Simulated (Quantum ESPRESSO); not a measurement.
# SiC (Moissanite 3C) under uniaxial strain along [110], part 2 of 3

How do the gap, the valleys and the masses of SiC (Moissanite 3C) change under stress along [110]? The cell was relaxed beforehand at this level; its volume lies 1.5 % over that of the starting entry.

Quantum ESPRESSO 7.5; DFT PBE, scalar-relativistic, plane waves, PseudoDojo norm-conserving pseudopotentials, table sr-pbe-0.4.1-standard.

So far, gap (eV): step 4 (band edges, strain +0 %) 1.38; step 6 (strain -0.005) 1.33; step 8 (strain 0.005) 1.33.

## Step 9: Cell, strain -1 %

The cell differs from the one that the last finished run ended in (c 3.112 → 3.066 Å, α 59.9 → 60.3°, β 59.9 → 60.3°; other edges change by under 0.2 %).

relax.in

```
&CONTROL
  calculation   = 'relax'
  prefix        = 'x'
  outdir        = './tmp'
  pseudo_dir    = './pseudo'
  tprnfor       = .true.
  tstress       = .true.
  forc_conv_thr = 1.5d-04
  etot_conv_thr = 1.0d-06
  nstep         = 40
/
&SYSTEM
  ibrav       = 0
  nat         = 2
  ntyp        = 2
  ecutwfc     = 82.0
  occupations = 'smearing'
  smearing    = 'gaussian'
  degauss     = 0.001
/
&ELECTRONS
  conv_thr         = 1.0d-10
  mixing_beta      = 0.7
  electron_maxstep = 100
/
&IONS
/
ATOMIC_SPECIES
 Si     28.0850  Si.upf
 C      12.0110  C.upf
CELL_PARAMETERS angstrom
    -0.010287550    2.178096336    2.197412041
     2.178096336   -0.010287550    2.197412041
     2.167808786    2.167808786    0.000000000
ATOMIC_POSITIONS crystal
 Si     0.000000000   0.000000000   0.000000000
 C      0.750000000   0.750000000   0.750000000
K_POINTS automatic
 8 8 8 0 0 0
```

Command:

```
> OMP_NUM_THREADS=1 mpirun -n 4 pw.x -nk 4 -in relax.in > relax.out
```

Log:

```text
[banner, memory and clock lines left out]
Program PWSCF v.7.5

     Message from routine setup:
     using ibrav=0 with symmetry is DISCOURAGED, use correct ibrav instead

     G-vector sticks info

     bravais-lattice index     =            0
     lattice parameter (alat)  =       5.8468  a.u.
     unit-cell volume          =     140.6963 (a.u.)^3
     number of atoms/cell      =            2
     number of atomic types    =            2
[...]
bfgs converged in   3 scf cycles and   2 bfgs steps
     (criteria: energy <  1.0E-06 Ry, force <  1.5E-04 Ry/Bohr)

     End of BFGS Geometry Optimization

     Final energy             =     -20.5400087765 Ry

     File ./tmp/x.bfgs deleted, as requested
Begin final coordinates

ATOMIC_POSITIONS (crystal)
Si               0.0004548967        0.0004548967       -0.0004548967
C                0.7495451033        0.7495451033        0.7504548967
End final coordinates

     XML data file, charge density, pseudopotentials, collected wavefunctions
[key lines of the parts left out:]
!    total energy              =     -20.54000878 Ry
the Fermi energy is    10.5859 ev
convergence has been achieved in   5 iterations
```

The job ended after 12 s (4 MPI ranks of Arm Neoverse V2, shared host; peak memory 0.17 GiB).

Hardly anything moved in the relaxation; the energy changed by under 0.2 meV an atom.

With a free strain of -0.06 % and +0.35 %, built into this cell, the stress on the free axes is gone.

## Step 10: Band edges, strain -1 %

bands.in

```
&CONTROL
  verbosity = 'high'
  calculation   = 'bands'
  prefix        = 'x'
  outdir        = './tmp'
  pseudo_dir    = './pseudo'
/
&SYSTEM
  nbnd = 12
  ibrav       = 0
  nat         = 2
  ntyp        = 2
  ecutwfc     = 82.0
  occupations = 'smearing'
  smearing    = 'gaussian'
  degauss     = 0.001
/
&ELECTRONS
  diago_full_acc = .true.
  diago_thr_init = 1.0d-9
  conv_thr         = 1.0d-10
  mixing_beta      = 0.7
  electron_maxstep = 100
/
ATOMIC_SPECIES
 Si     28.0850  Si.upf
 C      12.0110  C.upf
CELL_PARAMETERS angstrom
    -0.010287550    2.178096336    2.197412041
     2.178096336   -0.010287550    2.197412041
     2.167808786    2.167808786    0.000000000
ATOMIC_POSITIONS crystal
 Si     0.000454897   0.000454897  -0.000454897
 C      0.749545103   0.749545103   0.750454897
K_POINTS crystal
 212
   0.000000000  0.500000000  0.500000000 1
  -0.000065493  0.513866192  0.513800699 1
   0.013866192  0.499934507  0.513800699 1
   0.013989160  0.513989160  0.500000000 1
   0.009758568  0.509758568  0.519517136 1
  -0.009851189  0.509851189  0.500000000 1
   0.009845519  0.519696708  0.509758568 1
  -0.009938140  0.499913049  0.509758568 1
      [... 204 more points cut here ...]
```

Command:

```
> OMP_NUM_THREADS=1 mpirun -n 4 pw.x -nk 4 -in bands.in > bands.out
```

Log:

```text
[banner, memory and clock lines left out]
Program PWSCF v.7.5

     Atomic positions and unit cell read from directory:
     ./tmp/x.save/

     Message from routine setup:
     using ibrav=0 with symmetry is DISCOURAGED, use correct ibrav instead

     G-vector sticks info

     bravais-lattice index     =            0
     lattice parameter (alat)  =       5.8468  a.u.
     unit-cell volume          =     140.6963 (a.u.)^3
     number of atoms/cell      =            2
     number of atomic types    =            2
     number of electrons       =         8.00
[...]
24.1160  29.3191  31.4142  31.5679

          k = 0.7103 0.0231-0.0000 (  1750 PWs)   bands (ev):

    -0.9429   1.6641   6.1723   6.1856  10.7699  13.6814  23.1644  23.3848
    24.1150  29.2825  31.3206  31.6486

          k = 0.7103 0.0034 0.0197 (  1752 PWs)   bands (ev):

    -0.9428   1.6641   6.1709   6.1875  10.7695  13.6813  23.1306  23.4165
    24.1127  29.2778  31.4734  31.4797

     [... levels at further points cut ...]
          k = 0.1052 0.0597-0.0227 (  1785 PWs)   bands (ev):

    -5.7531   8.5890   9.0427   9.2872  15.8349  16.4515  16.9425  17.2984
    22.3944  23.5153  26.0156  26.9182

     XML data file, pseudopotentials, collected wavefunctions
```

The job ended after 14 s (4 MPI ranks; peak memory 0.17 GiB; 55 s of CPU time).

Principal masses from central differences at 0.008 and 0.03 1/Å; none where several bands meet, where no mass tensor could be fitted or where the gap at the point is too small for a parabola; 0.04 and 0.08 1/Å away from Γ, extrapolated to zero step, since the plane-wave count jumps with k; further search points (duplicates, points on the flank of a listed extremum, points without a mass tensor) are left out. Band extrema:

```csv
band,point,k1,k2,k3,valleys in the zone,degeneracy,E - E_VBM (eV),direct gap there (eV),m1 (m_e),m2 (m_e),m3 (m_e),DOS mass of one valley (m_e),conductivity mass (m_e),non-parabolicity (1/eV)
conduction,X,0,0.5,0.5,2,1,1.274,4.542,0.227,0.23,0.669,0.327,0.293,-
conduction,X,0.5,0.5,0,1,1,1.35,4.447,0.214,0.239,0.684,0.327,0.291,-
valence,Γ,0,0,0,1,1,0,6.048,0.229,0.609,15.2,1.29,0.495,-
```

The gap is 1.274 eV, -101 meV against the first member of the series.

## Step 11: Cell, strain +1 %

The cell differs from the one that the last finished run ended in (c 3.066 → 3.128 Å, α 60.3 → 59.7°, β 60.3 → 59.7°; other edges change by under 0.2 %).

Edit relax.in of step 9 so:

```diff
@@ -31,5 +31,5 @@
 CELL_PARAMETERS angstrom
-    -0.010287550    2.178096336    2.197412041
-     2.178096336   -0.010287550    2.197412041
-     2.167808786    2.167808786    0.000000000
+     0.010248624    2.201354278    2.182049447
+     2.201354278    0.010248624    2.182049447
+     2.211602902    2.211602902    0.000000000
 ATOMIC_POSITIONS crystal
```

Command:

```
> OMP_NUM_THREADS=1 mpirun -n 4 pw.x -nk 4 -in relax.in > relax.out
```

Log:

```text
[banner, memory and clock lines left out]
Program PWSCF v.7.5

     Message from routine setup:
     using ibrav=0 with symmetry is DISCOURAGED, use correct ibrav instead

     G-vector sticks info

     bravais-lattice index     =            0
     lattice parameter (alat)  =       5.8574  a.u.
     unit-cell volume          =     142.7124 (a.u.)^3
     number of atoms/cell      =            2
     number of atomic types    =            2
[...]
bfgs converged in   3 scf cycles and   2 bfgs steps
     (criteria: energy <  1.0E-06 Ry, force <  1.5E-04 Ry/Bohr)

     End of BFGS Geometry Optimization

     Final energy             =     -20.5400286773 Ry

     File ./tmp/x.bfgs deleted, as requested
Begin final coordinates

ATOMIC_POSITIONS (crystal)
Si              -0.0004265545       -0.0004265545        0.0004265545
C                0.7504265545        0.7504265545        0.7495734455
End final coordinates

     XML data file, charge density, pseudopotentials, collected wavefunctions
[key lines of the parts left out:]
!    total energy              =     -20.54002868 Ry
the Fermi energy is    10.3871 ev
convergence has been achieved in   5 iterations
```

It took 12 s on 4 MPI ranks; peak memory 0.17 GiB.

With a free strain of +0.06 % and -0.35 %, built into this cell, the stress on the free axes is gone.

## Step 12: Band edges, strain +1 %

bands.in

```
&CONTROL
  verbosity = 'high'
  calculation   = 'bands'
  prefix        = 'x'
  outdir        = './tmp'
  pseudo_dir    = './pseudo'
/
&SYSTEM
  nbnd = 12
  ibrav       = 0
  nat         = 2
  ntyp        = 2
  ecutwfc     = 82.0
  occupations = 'smearing'
  smearing    = 'gaussian'
  degauss     = 0.001
/
&ELECTRONS
  diago_full_acc = .true.
  diago_thr_init = 1.0d-9
  conv_thr         = 1.0d-10
  mixing_beta      = 0.7
  electron_maxstep = 100
/
ATOMIC_SPECIES
 Si     28.0850  Si.upf
 C      12.0110  C.upf
CELL_PARAMETERS angstrom
     0.010248624    2.201354278    2.182049447
     2.201354278    0.010248624    2.182049447
     2.211602902    2.211602902    0.000000000
ATOMIC_POSITIONS crystal
 Si    -0.000426554  -0.000426554   0.000426554
 C      0.750426554   0.750426554   0.749573446
K_POINTS crystal
 159
   0.000000000  0.500000000  0.500000000 1
   0.000065245  0.514014257  0.514079501 1
   0.014014257  0.500065245  0.514079501 1
   0.013891358  0.513891358  0.500000000 1
   0.009955711  0.509955711  0.519911422 1
  -0.009863441  0.509863441  0.500000000 1
   0.009868809  0.519732249  0.509955711 1
  -0.009776539  0.500086902  0.509955711 1
      [... 151 more points cut here ...]
```

Command:

```
> OMP_NUM_THREADS=1 mpirun -n 4 pw.x -nk 4 -in bands.in > bands.out
```

Log:

```text
[banner, memory and clock lines left out]
Program PWSCF v.7.5

     Atomic positions and unit cell read from directory:
     ./tmp/x.save/

     Message from routine setup:
     using ibrav=0 with symmetry is DISCOURAGED, use correct ibrav instead

     G-vector sticks info

     bravais-lattice index     =            0
     lattice parameter (alat)  =       5.8574  a.u.
     unit-cell volume          =     142.7124 (a.u.)^3
     number of atoms/cell      =            2
     number of atomic types    =            2
     number of electrons       =         8.00
[...]
23.6603  29.0264  30.9106  31.2525

          k = 0.7040 0.0165 0.0000 (  1769 PWs)   bands (ev):

    -1.1197   1.4591   6.0841   6.1005  10.6580  13.5564  22.8007  23.1148
    23.6574  28.9820  30.9395  31.1653

          k = 0.7040-0.0033 0.0197 (  1772 PWs)   bands (ev):

    -1.1198   1.4591   6.0860   6.0981  10.6583  13.5565  22.8337  23.0832
    23.6602  28.9881  30.8382  31.3103

     [... levels at further points cut ...]
          k = 0.0085-0.0085-0.0085 (  1813 PWs)   bands (ev):

    -6.0118   9.1609   9.2328   9.2576  15.1830  16.3036  16.3921  16.4928
    23.4717  23.7269  25.3571  26.2269

     XML data file, pseudopotentials, collected wavefunctions
```

It took 11 s on 4 MPI ranks; peak memory 0.17 GiB.

Principal masses from central differences at 0.008 and 0.03 1/Å; none where several bands meet, where no mass tensor could be fitted or where the gap at the point is too small for a parabola; 0.04 and 0.08 1/Å away from Γ, extrapolated to zero step, since the plane-wave count jumps with k; none for the valence maximum, since another band lies close below it and the curvature changes within a few kT or between the two step lengths. Band extrema:

```csv
band,point,k1,k2,k3,valleys in the zone,degeneracy,E - E_VBM (eV),direct gap there (eV),m1 (m_e),m2 (m_e),m3 (m_e),DOS mass of one valley (m_e),conductivity mass (m_e),non-parabolicity (1/eV)
conduction,X,0,0.5,0.5,2,1,1.369,4.517,0.226,0.229,0.684,0.329,0.293,-
conduction,X,0.5,0.5,0,1,1,1.286,4.455,0.218,0.245,0.669,0.329,0.295,-
valence,Γ,0,0,0,1,1,0,5.913,-,-,-,-,-,-
```

The gap is 1.286 eV, -89 meV against the first member of the series.

## Step 13: Cell, strain -1.5 %

The cell differs from the one that the last finished run ended in (a 3.100 → 3.093 Å, b 3.100 → 3.093 Å, c 3.128 → 3.050 Å, α 59.7 → 60.5°, β 59.7 → 60.5°).

Edit relax.in of step 11 so:

```diff
@@ -31,5 +31,5 @@
 CELL_PARAMETERS angstrom
-     0.010248624    2.201354278    2.182049447
-     2.201354278    0.010248624    2.182049447
-     2.211602902    2.211602902    0.000000000
+    -0.015421343    2.172281599    2.201186084
+     2.172281599   -0.015421343    2.201186084
+     2.156860256    2.156860256    0.000000000
 ATOMIC_POSITIONS crystal
```

Command:

```
> OMP_NUM_THREADS=1 mpirun -n 4 pw.x -nk 4 -in relax.in > relax.out
```

Log:

```text
[banner, memory and clock lines left out]
Program PWSCF v.7.5

     Message from routine setup:
     using ibrav=0 with symmetry is DISCOURAGED, use correct ibrav instead

     G-vector sticks info

     bravais-lattice index     =            0
     lattice parameter (alat)  =       5.8442  a.u.
     unit-cell volume          =     140.1825 (a.u.)^3
     number of atoms/cell      =            2
     number of atomic types    =            2
[...]
bfgs converged in   4 scf cycles and   3 bfgs steps
     (criteria: energy <  1.0E-06 Ry, force <  1.5E-04 Ry/Bohr)

     End of BFGS Geometry Optimization

     Final energy             =     -20.5397232937 Ry

     File ./tmp/x.bfgs deleted, as requested
Begin final coordinates

ATOMIC_POSITIONS (crystal)
Si               0.0006918957        0.0006918957       -0.0006918957
C                0.7493081043        0.7493081043        0.7506918957
End final coordinates

     XML data file, charge density, pseudopotentials, collected wavefunctions
[key lines of the parts left out:]
!    total energy              =     -20.53972329 Ry
the Fermi energy is    10.6629 ev
convergence has been achieved in   1 iterations
```

Wall time 13 s (4 MPI ranks); peak memory 0.17 GiB.

With a free strain of -0.09 % and +0.52 %, built into this cell, the stress on the free axes is gone.

## Step 14: Band edges, strain -1.5 %

bands.in

```
&CONTROL
  verbosity = 'high'
  calculation   = 'bands'
  prefix        = 'x'
  outdir        = './tmp'
  pseudo_dir    = './pseudo'
/
&SYSTEM
  nbnd = 12
  ibrav       = 0
  nat         = 2
  ntyp        = 2
  ecutwfc     = 82.0
  occupations = 'smearing'
  smearing    = 'gaussian'
  degauss     = 0.001
/
&ELECTRONS
  diago_full_acc = .true.
  diago_thr_init = 1.0d-9
  conv_thr         = 1.0d-10
  mixing_beta      = 0.7
  electron_maxstep = 100
/
ATOMIC_SPECIES
 Si     28.0850  Si.upf
 C      12.0110  C.upf
CELL_PARAMETERS angstrom
    -0.015421343    2.172281599    2.201186084
     2.172281599   -0.015421343    2.201186084
     2.156860256    2.156860256    0.000000000
ATOMIC_POSITIONS crystal
 Si     0.000691896   0.000691896  -0.000691896
 C      0.749308104   0.749308104   0.750691896
K_POINTS crystal
 212
   0.000000000  0.500000000  0.500000000 1
  -0.000098175  0.513829174  0.513730999 1
   0.013829174  0.499901825  0.513730999 1
   0.014013186  0.514013186  0.500000000 1
   0.009709282  0.509709282  0.519418565 1
  -0.009848123  0.509848123  0.500000000 1
   0.009839398  0.519687522  0.509709282 1
  -0.009978239  0.499869884  0.509709282 1
      [... 204 more points cut here ...]
```

Command:

```
> OMP_NUM_THREADS=1 mpirun -n 4 pw.x -nk 4 -in bands.in > bands.out
```

Log:

```text
[banner, memory and clock lines left out]
Program PWSCF v.7.5

     Atomic positions and unit cell read from directory:
     ./tmp/x.save/

     Message from routine setup:
     using ibrav=0 with symmetry is DISCOURAGED, use correct ibrav instead

     G-vector sticks info

     bravais-lattice index     =            0
     lattice parameter (alat)  =       5.8442  a.u.
     unit-cell volume          =     140.1825 (a.u.)^3
     number of atoms/cell      =            2
     number of atomic types    =            2
     number of electrons       =         8.00
[...]
24.2519  29.4008  31.4533  31.6362

          k = 0.7119 0.0247-0.0000 (  1748 PWs)   bands (ev):

    -0.8965   1.7176   6.1924   6.2133  10.7998  13.7152  23.1752  23.5089
    24.2512  29.3657  31.3642  31.7201

          k = 0.7119 0.0051 0.0197 (  1748 PWs)   bands (ev):

    -0.8964   1.7176   6.1912   6.2153  10.7992  13.7150  23.1408  23.5396
    24.2481  29.3591  31.5211  31.5577

     [... levels at further points cut ...]
          k = 0.1089 0.0635-0.0227 (  1775 PWs)   bands (ev):

    -5.7192   8.6022   9.0496   9.3203  15.8834  16.5036  17.0163  17.4757
    22.4217  23.5338  26.0729  27.0044

     XML data file, pseudopotentials, collected wavefunctions
```

The job ended after 14 s (4 MPI ranks; peak memory 0.17 GiB).

Principal masses from central differences at 0.008 and 0.03 1/Å; none where several bands meet, where no mass tensor could be fitted or where the gap at the point is too small for a parabola; 0.04 and 0.08 1/Å away from Γ, extrapolated to zero step, since the plane-wave count jumps with k; further search points (duplicates, points on the flank of a listed extremum, points without a mass tensor) are left out. Band extrema:

```csv
band,point,k1,k2,k3,valleys in the zone,degeneracy,E - E_VBM (eV),direct gap there (eV),m1 (m_e),m2 (m_e),m3 (m_e),DOS mass of one valley (m_e),conductivity mass (m_e),non-parabolicity (1/eV)
conduction,X,0,0.5,0.5,2,1,1.221,4.544,0.226,0.231,0.665,0.327,0.293,-
conduction,X,0.5,0.5,0,1,1,1.332,4.396,0.208,0.244,0.688,0.327,0.289,-
valence,Γ,0,0,0,1,1,0,6.03,0.23,0.616,16.1,1.32,0.497,-
```

The gap is 1.221 eV, -154 meV against the first member of the series.

## Step 15: Cell, strain +1.5 %

The cell differs from the one that the last finished run ended in (a 3.093 → 3.101 Å, b 3.093 → 3.101 Å, c 3.050 → 3.143 Å, α 60.5 → 59.5°, β 60.5 → 59.5°).

Edit relax.in of step 13 so:

```diff
@@ -31,5 +31,5 @@
 CELL_PARAMETERS angstrom
-    -0.015421343    2.172281599    2.201186084
-     2.172281599   -0.015421343    2.201186084
-     2.156860256    2.156860256    0.000000000
+     0.015421343    2.207130089    2.178225604
+     2.207130089    0.015421343    2.178225604
+     2.222551432    2.222551432    0.000000000
 ATOMIC_POSITIONS crystal
```

Command:

```
> OMP_NUM_THREADS=1 mpirun -n 4 pw.x -nk 4 -in relax.in > relax.out
```

Log:

```text
[banner, memory and clock lines left out]
Program PWSCF v.7.5

     Message from routine setup:
     using ibrav=0 with symmetry is DISCOURAGED, use correct ibrav instead

     G-vector sticks info

     bravais-lattice index     =            0
     lattice parameter (alat)  =       5.8601  a.u.
     unit-cell volume          =     143.2070 (a.u.)^3
     number of atoms/cell      =            2
     number of atomic types    =            2
[...]
bfgs converged in   4 scf cycles and   3 bfgs steps
     (criteria: energy <  1.0E-06 Ry, force <  1.5E-04 Ry/Bohr)

     End of BFGS Geometry Optimization

     Final energy             =     -20.5397691878 Ry

     File ./tmp/x.bfgs deleted, as requested
Begin final coordinates

ATOMIC_POSITIONS (crystal)
Si              -0.0006320678       -0.0006320678        0.0006320678
C                0.7506320678        0.7506320678        0.7493679322
End final coordinates

     XML data file, charge density, pseudopotentials, collected wavefunctions
[key lines of the parts left out:]
!    total energy              =     -20.53976919 Ry
the Fermi energy is    10.3715 ev
convergence has been achieved in   1 iterations
```

Wall time 13 s (4 MPI ranks); peak memory 0.17 GiB; 53 s of CPU time.

With a free strain of +0.09 % and -0.52 %, built into this cell, the stress on the free axes is gone.

(Continued in part 3 of 3.)

[Launcher and loader lines and one remark on files are left out of these logs.]

[Logs are printed without paths, hosts, clocks, repeated set-up lines and the standing remarks that a program may print on its own settings, such as how far it seeks lower states.]

[Hosts, paths, dates, database ids (printed as entryN), source tags and the programs' standing remarks are cut or masked in the printed files.]
